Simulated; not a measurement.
# Charge state 0 of VN3H in C (Fd-3m), part 2 of 2

One charge state (0) of a complex in C (Fd-3m), run in a cell of 216 host atoms with 1 site emptied, 3 N put on sites of the host and 1 H added.

Plane-wave PAW DFT, PBEsol; relaxation and single points of a defect supercell.

So far. Step 2 (Relaxing the atoms, PBEsol): Neighbours of the added atoms: H216: C108 1.09, N106 1.92, N105 1.92 Å.

### 3. Single point on the relaxed structure

Level of this step: plane-wave PAW DFT, PBEsol; single point of a neutral defect supercell on the structure relaxed with PBEsol.

This run also reports how far each state near the gap is spread.

Contents of q0.point/input.yaml:

```yaml
crystal:
  checkpoint: "../q0.relax_smeared.run"
  host: checkpoint
basis:
  ecutwfc: 420
  xc_grid: 2
hamiltonian:
  xc: pbesol
kpoints:
  mp_grid: { grid: [1, 1, 1] }
scf:
  occupations: { method: fermi_dirac, width: 0.01 }
  max_iter: 80
output:
  forces: true
  eigenvalues: true
  charged_corrections:
    epsilon: 5.87
    static_epsilon: 5.87
    defect_position: [0.416667, 0.416667, 0.416667]
  eigenstates: { localisation: true }
  populations: true
  band_densities: [{ bands: [v1, v1] }, { bands: [c1, c1] }]
  write_density: true
  write_potential: true
  volumetric_format: npy
checkpoint:
  read: "../q0.relax_smeared.run"
  write: "../q0.point.run"
  compress: false
  write_wavefunctions: false
  write_every: 100000
```

Command:

```sh
dft run input.yaml --threads 4 --pin off --max-ram 14131MiB --backend cpu --events-out ev --progress --plain --runs-dir out
```

Numbers of over 12 decimals in the logs are rounded to 6 here.

Log:

```text
[...]
Warning: the atoms were moved onto the symmetric positions of the space group found under crystal.symmetry.tolerance 1.0e-5 (fractional; [...]
Warning: checkpoint.read: the run can stay near the saved state's solution: 69 site(s) moved relative to the saved geometry (max |Δs| = 6.376e-6 fractional); [...]
crystal.checkpoint: the structure is that of <dir>, a `relax` run, at its step 6: its result, under pbesol at a charge of 0 e; 216 atoms read, 0 with a starting moment; crystal.structure_sha256 for this input is
[...]
Crystal: 216 atoms, lattice volume = 1211.836 Å³
Basis set: ecut = 420 eV, 23703 PW (Γ), exchange–correlation on 144×144×144 points (8 copies of the dense FFT grid, shifted against one another)
Bands: 648, of which v1, the nominal top of the filled ones, is band 432 counted from 1 (431 counted from 0)
Symmetry: 6 space group operations
[...]
k-points: 1
[...]
iter 1 solved again at ethr=6.38e-8 eV; its pass at ethr=3.10e-3 eV (dr2=5.51e-4 eV) is discarded
SCF iter   1: F=—  HF=-53440.397294 eV  |F-HF|=—  |Δ(HF+E_count)|=         —  Δρ=1.66e-6  dr2=1.77e-8  ethr=6.38e-8  ⟨swp⟩=11.0  Hψ=5419  notcnv=0  defer=1
eigensolver tolerance schedule: the retry pair's looser diagonalisation over-reported the residual by 31243.14 of it (diagonalisation noise at 1.80 of the residual, at the tolerance the schedule requests for it); [...]
[...]
SCF iter   2: F=—  HF=-53440.402676 eV  |F-HF|=—  |Δ(HF+E_count)|=   5.38e-3  Δρ=8.43e-7  dr2=4.88e-9  ethr=2.04e-12  ⟨swp⟩=20.0  Hψ=4448  notcnv=0
SCF iter   3: F=-53440.402676 eV  HF=-53440.402676 eV  |F-HF|=1.82e-10  |Δ(HF+E_count)|=  7.28e-10  Δρ=4.59e-7  dr2=1.48e-9  ethr=1.00e-12  ⟨swp⟩=5.0  Hψ=2968  notcnv=0
SCF 1 converged in 3 iterations: F = -53440.402676 eV  dr2 = 1.48e-9
[...]
SCF converged after 3 iterations
Free energy (F): -53440.402676 eV
[...]
Internal energy: -53440.402676 eV  (E = F + TS)
E sigma→0 (E₀):  -53440.402676 eV
Fermi energy:    15.516139 eV
[...]
--- Forces (eV/Å), atoms counted from 1 ---
  atom   1  C     -0.00014556    -0.00014556    -0.00019450
  atom   2  C      0.00000570     0.00005009     0.00008074
  [... 13 atoms left out ...]
  atom  16  C     -0.00013365    -0.00013365     0.00080162
  [... 14 atoms left out ...]
  atom  31  C     -0.00043418     0.00052530    -0.00022595
  [... 7 atoms left out ...]
  atom  39  C     -0.00013365    -0.00080162     0.00013365
  [... 38 atoms left out ...]
  atom  78  C      0.00052530    -0.00043418    -0.00022595
  [... 7 atoms left out ...]
  atom  86  C     -0.00080162    -0.00013365     0.00013365
  [... 18 atoms left out ...]
  atom 105  N      0.00081706     0.00081706    -0.00062956
  atom 106  N      0.00081706     0.00062956    -0.00081706
  atom 107  N      0.00062956     0.00081706    -0.00081706
  atom 108  C     -0.00234281    -0.00234281     0.00234281
  [... 107 atoms left out ...]
  atom 216  H      0.00021674     0.00021674    -0.00021674
  max |Σ_I F_I| component: 5.19e-6 eV/Å
--- Band table (eV) ---
[...]
--- Löwdin populations: 216 sites ---
  site symbol       q [e]
     0      C      3.9871
     1      C      3.9870
  [... 13 atoms left out ...]
    15      C      3.8926
  [... 14 atoms left out ...]
    30      C      3.8964
  [... 7 atoms left out ...]
    38      C      3.8926
  [... 38 atoms left out ...]
    77      C      3.8964
  [... 7 atoms left out ...]
    85      C      3.8926
  [... 18 atoms left out ...]
   104      N      5.1984
   105      N      5.1984
   106      N      5.1984
   107      C      4.1718
  [... 107 atoms left out ...]
   215      H      0.7768
  spilling = 0.003336 (of n_electrons = 864.000000)
--- Band densities, each state counted as filled ---
  window                                       electrons  max residual (eV)  cut levels
  bands: [v1, v1]                               2.000000            8.5e-10           1
  bands: [c1, c1]                               2.000000             2.7e-5           0
```

Wall time 46 s (4 threads of Arm Neoverse V1, shared host); peak memory 2.1 GiB; 3 min of CPU time.

Reading the cycles: dr2 is the Hartree energy of the density residual (eV), the measure of convergence; HF is the Harris–Foulkes estimate of the energy, which meets the free energy F at convergence.

States next to the filling edge at the first k-point, on the run's own zero (eigenstates.tsv). The participation number counts the atoms that a state is spread over, of 216; bands count from 0.

| spin | band | energy (eV) | occupation | participation | largest share on | share |
| --- | --- | --- | --- | --- | --- | --- |
| both | 426 | 12.697 | 2.00 | 31.4 | C108 | 0.08 |
| both | 427 | 12.881 | 2.00 | 22.1 | N106 | 0.19 |
| both | 428 | 12.881 | 2.00 | 22.1 | N107 | 0.17 |
| both | 429 | 13.457 | 2.00 | 159.2 | H216 | 0.02 |
| both | 430 | 13.595 | 2.00 | 45.4 | N106 | 0.09 |
| both | 431 | 13.595 | 2.00 | 45.4 | N107 | 0.12 |
| both | 432 | 17.435 | 0.00 | 194.3 | C16 | 0.01 |
| both | 433 | 17.447 | 0.00 | 201.6 | C59 | 0.01 |
| both | 434 | 17.447 | 0.00 | 201.6 | C16 | 0.01 |
| both | 435 | 17.499 | 0.00 | 201.6 | C15 | 0.01 |
| both | 436 | 17.499 | 0.00 | 201.6 | C160 | 0.01 |

Under PBEsol at the zone centre alone, the highest filled state is spread over 45 of 216 atoms, and the lowest empty one, 3.84 eV above it, is spread over 194 of 216 atoms.

Löwdin populations of the atoms near the centre, and their excess over far atoms of the same element, which can also hold differences between inequivalent host sites (the log counts sites from 0):

| atom | distance from the centre (Å) | electrons | excess |
| --- | --- | --- | --- |
| H216 | 0.54 | 0.777 | - |
| C108 | 1.63 | 4.172 | 0.185 |
| N105 | 1.67 | 5.198 | - |
| N106 | 1.67 | 5.198 | - |
| N107 | 1.67 | 5.198 | - |
| C16 | 2.50 | 3.893 | -0.095 |
| C39 | 2.50 | 3.893 | -0.095 |
| C86 | 2.50 | 3.893 | -0.095 |

Smooth density of the highest filled band in the ac plane at fractional y = 0.417, through the centre, with atoms of C and H within 0.45 Å of it.

Ten steps, logarithmic in the rise over the least value, from '_' (0.00 × 1e-2 Å⁻³) to '@' (1.60 × 1e-2 Å⁻³), each cell a mean:
```
==--::..::======++==--::..__::==++==++++--::..__::++****##**
--..____..==++****++::______..--++****++--______::++####%%**
....____..--****==::....____..--++**==--..______..++####**==
==++--::::--==--..::==--::::======--....------======++++--..
**##**++++--::____::++++++++++==::____::==++**####++--....--
++######**--______..==******++--______..++####%%##==..____::
--**####==::--::....--****==::......::::++%%%%++--..______..
--++++----**##++--========::::======**##++++++--::----::::::
--::..::**%%@@%%****++--....--****##@@@@##==....::====++++==
::____::==##%%@@%%##==::::::::++%%%%@@%%**--____..--++****==
....____::++##%%##==****++++**==##%%**==::..____..--++**==..
----::..==++****==##@@%%####@@%%**==----==--::::--======::::
++++++++++==--::++%%@@%%**%%@@@@##==..--++++++++++==::____--
--++****++--__::++####**==++##%%**==....==++****++::______..
==****==::....::++##%%%%**======--::....==****==::..______::
==++==::::==++--==%%@@@@##++..::--------======::::----::::--
--::....--++**##**++%%%%##==::++********==::..__::==++++++==
::____..--++##%%%%**--====::::++##%%%%##==::____..--++****==
______::++%%@@@@**==::..__..::++##%%##++::______..--++**==..
--------++%%%%##==::====::::--==****==..::--::::--======::..
==++####++==++==..::==++++++++------..::==****++==--::..__::
==**%%%%##--....__..--++**##++::______..==**##**++--..____::
**%%%%++==::______..==****==--..______..--++**++--..______--
++****--..----::::--==++==....----::::----====--..----------
```
Columns run along a (10.7 Å), rows up along c (10.7 Å). Atoms in or near the plane, at fractional coordinates: C at (0.08, 0.08), C at (0.25, 0.25), C at (0.08, 0.42), C at (0.25, 0.58), C at (0.08, 0.75), C at (0.25, 0.92), C at (0.42, 0.08), C at (0.58, 0.25), C at (0.58, 0.58), C at (0.42, 0.75), C at (0.58, 0.92), C at (0.75, 0.08), C at (0.92, 0.25), C at (0.75, 0.42) and more.

Smooth density of the lowest empty band in the ac plane at fractional y = 0.417, through the centre, with atoms of C and H within 0.45 Å of it.

Ten steps, logarithmic in the rise over the least value, from '0' (0.00 × 1e-2 Å⁻³) to '9' (1.44 × 1e-2 Å⁻³), each cell a mean:
```
412432443136777632421455422566
412315883267887634533565325687
223316995378887436635665247886
345414675267775156515664136652
566520232135533455303454212113
676431001123566554322345432234
454342012345665434454445553223
112332355322334225664224542232
410115896245677637873134425887
520037997667777767852232125898
311245679865555578643211133345
312431467642112246764212212455
633532676412344314552343136787
744644776314666313434773257888
536735775225676213315885268887
246516775234553134313674267764
555422467421101466401331034423
544446778753334566300000012466
323457886765433332101000134565
312455543553222100012112211223
633432112324787410011454124566
644422322125798520003664345666
445554421133244200013445555544
114554312212454311221135543211
```
Columns run along a (10.7 Å), rows up along c (10.7 Å). Atoms in or near the plane, at fractional coordinates: C at (0.08, 0.08), C at (0.25, 0.25), C at (0.08, 0.42), C at (0.25, 0.58), C at (0.08, 0.75), C at (0.25, 0.92), C at (0.42, 0.08), C at (0.58, 0.25), C at (0.58, 0.58), C at (0.42, 0.75), C at (0.58, 0.92), C at (0.75, 0.08), C at (0.92, 0.25), C at (0.75, 0.42) and more.

Valence density in the ac plane at fractional y = 0.417, through the centre, with atoms of C and H within 0.45 Å of it. It is the smooth field of the valence electrons, not physical close to the nuclei.

Values in e/Å³, 13 rows by 16 columns, each cell a mean:
```
0.4 0.2 0.4 1.2 1.4 0.6 0.2 0.3 0.9 1.5 0.9 0.3 0.2 0.6 1.4 1.2
0.4 0.2 0.4 1.1 1.3 0.6 0.2 0.3 0.9 1.4 0.8 0.3 0.3 0.6 1.3 1.1
0.8 1.3 0.8 0.3 0.3 0.6 1.2 1.0 0.4 0.3 0.4 1.0 1.2 0.6 0.3 0.3
0.9 1.5 0.9 0.3 0.2 0.6 1.5 1.2 0.4 0.2 0.4 1.2 1.5 0.6 0.2 0.3
0.5 0.4 0.5 0.9 1.0 0.6 0.4 0.4 0.8 1.0 0.7 0.4 0.4 0.6 1.0 0.9
0.4 0.1 0.4 1.4 1.5 0.6 0.1 0.2 0.9 1.6 1.0 0.2 0.2 0.6 1.6 1.3
0.6 0.8 0.7 0.5 0.5 0.4 0.2 0.2 0.4 0.5 0.6 0.7 0.8 0.6 0.5 0.5
1.0 1.7 1.0 0.2 0.1 0.2 0.2 0.4 0.2 0.1 0.4 1.4 1.6 0.6 0.2 0.2
0.6 0.7 0.6 0.6 0.5 0.4 0.3 0.5 0.5 0.6 0.6 0.7 0.7 0.6 0.6 0.6
0.4 0.1 0.4 1.4 1.5 0.6 0.1 0.2 1.0 1.7 1.0 0.2 0.2 0.6 1.6 1.3
0.5 0.4 0.5 0.8 0.9 0.6 0.5 0.5 0.7 0.9 0.7 0.5 0.4 0.6 0.9 0.8
1.0 1.6 0.9 0.2 0.2 0.6 1.5 1.3 0.4 0.2 0.4 1.3 1.5 0.6 0.2 0.2
0.8 1.2 0.8 0.4 0.3 0.6 1.1 1.0 0.4 0.3 0.5 1.0 1.1 0.6 0.3 0.4
```
Columns run along a (10.7 Å), rows up along c (10.7 Å). Atoms in or near the plane, at fractional coordinates: C at (0.08, 0.08), C at (0.25, 0.25), C at (0.08, 0.42), C at (0.25, 0.58), C at (0.08, 0.75), C at (0.25, 0.92), C at (0.42, 0.08), C at (0.58, 0.25), C at (0.58, 0.58), C at (0.42, 0.75), C at (0.58, 0.92), C at (0.75, 0.08), C at (0.92, 0.25), C at (0.75, 0.42) and more.

From the caveats of place-levels on the PBEsol run of this state at the zone centre alone, each cut to its opening words:

- charge 0: its only k-point is the zone centre, where a defect's energies can be off by tenths of an eV or more

### 4. Outcome

```json
{
 "charge": "0",
 "total moment": "none, the run has no spin polarisation",
 "energy gained in the first finished relaxation of this state as set up": "13.38 eV, from the start as set up",
 "largest displacement from the places given at the start": "0.13 Å",
 "atoms nearest to the centre": "H 0.54, C 1.63, N 1.67, N 1.67, N 1.67, C 2.50, C 2.50, C 2.50, C 2.51, C 2.51, C 2.51, C 2.51, C 2.51, C 2.51 Å",
 "highest filled state at the first k-point": "spread over 45 of 216 atoms",
 "lowest empty state at the first k-point": "3.84 eV above it, spread over 194 of 216 atoms"
}
```

**Reading.** At charge 0 the cell relaxes by 13.38 eV from its start (a figure that depends in part on that start) in its first finished relaxation; after the last one (PBEsol) atoms stand up to 0.13 Å from the places given at the start; at the first k-point the highest filled state is spread over 45 of 216 atoms and the lowest empty one lies 3.84 eV above it. place-levels (PBEsol) holds charge 0 at 0 μB. The energy fell by 13.380 eV from the randomly displaced start; against the sites as typed, N105 ends farthest off, by 0.13 Å, once the mean shift is taken out. Limits: PBEsol makes the gap too small and tends to spread out bound carriers.

[Logs are printed without paths, hosts, clocks, repeated set-up lines and the standing remarks that a program may print on its own settings, such as how far it seeks lower states.]

[Hosts, paths, dates, database ids (printed as entryN), source tags and the programs' standing remarks are cut or masked in the printed files.]

[A defect's name tells the site on which it was built; relaxed atoms can leave that site.]

[For some hosts the program warned that the k-mesh of the response run may be too coarse for force constants and the static dielectric constant; such warnings are not shown here.]
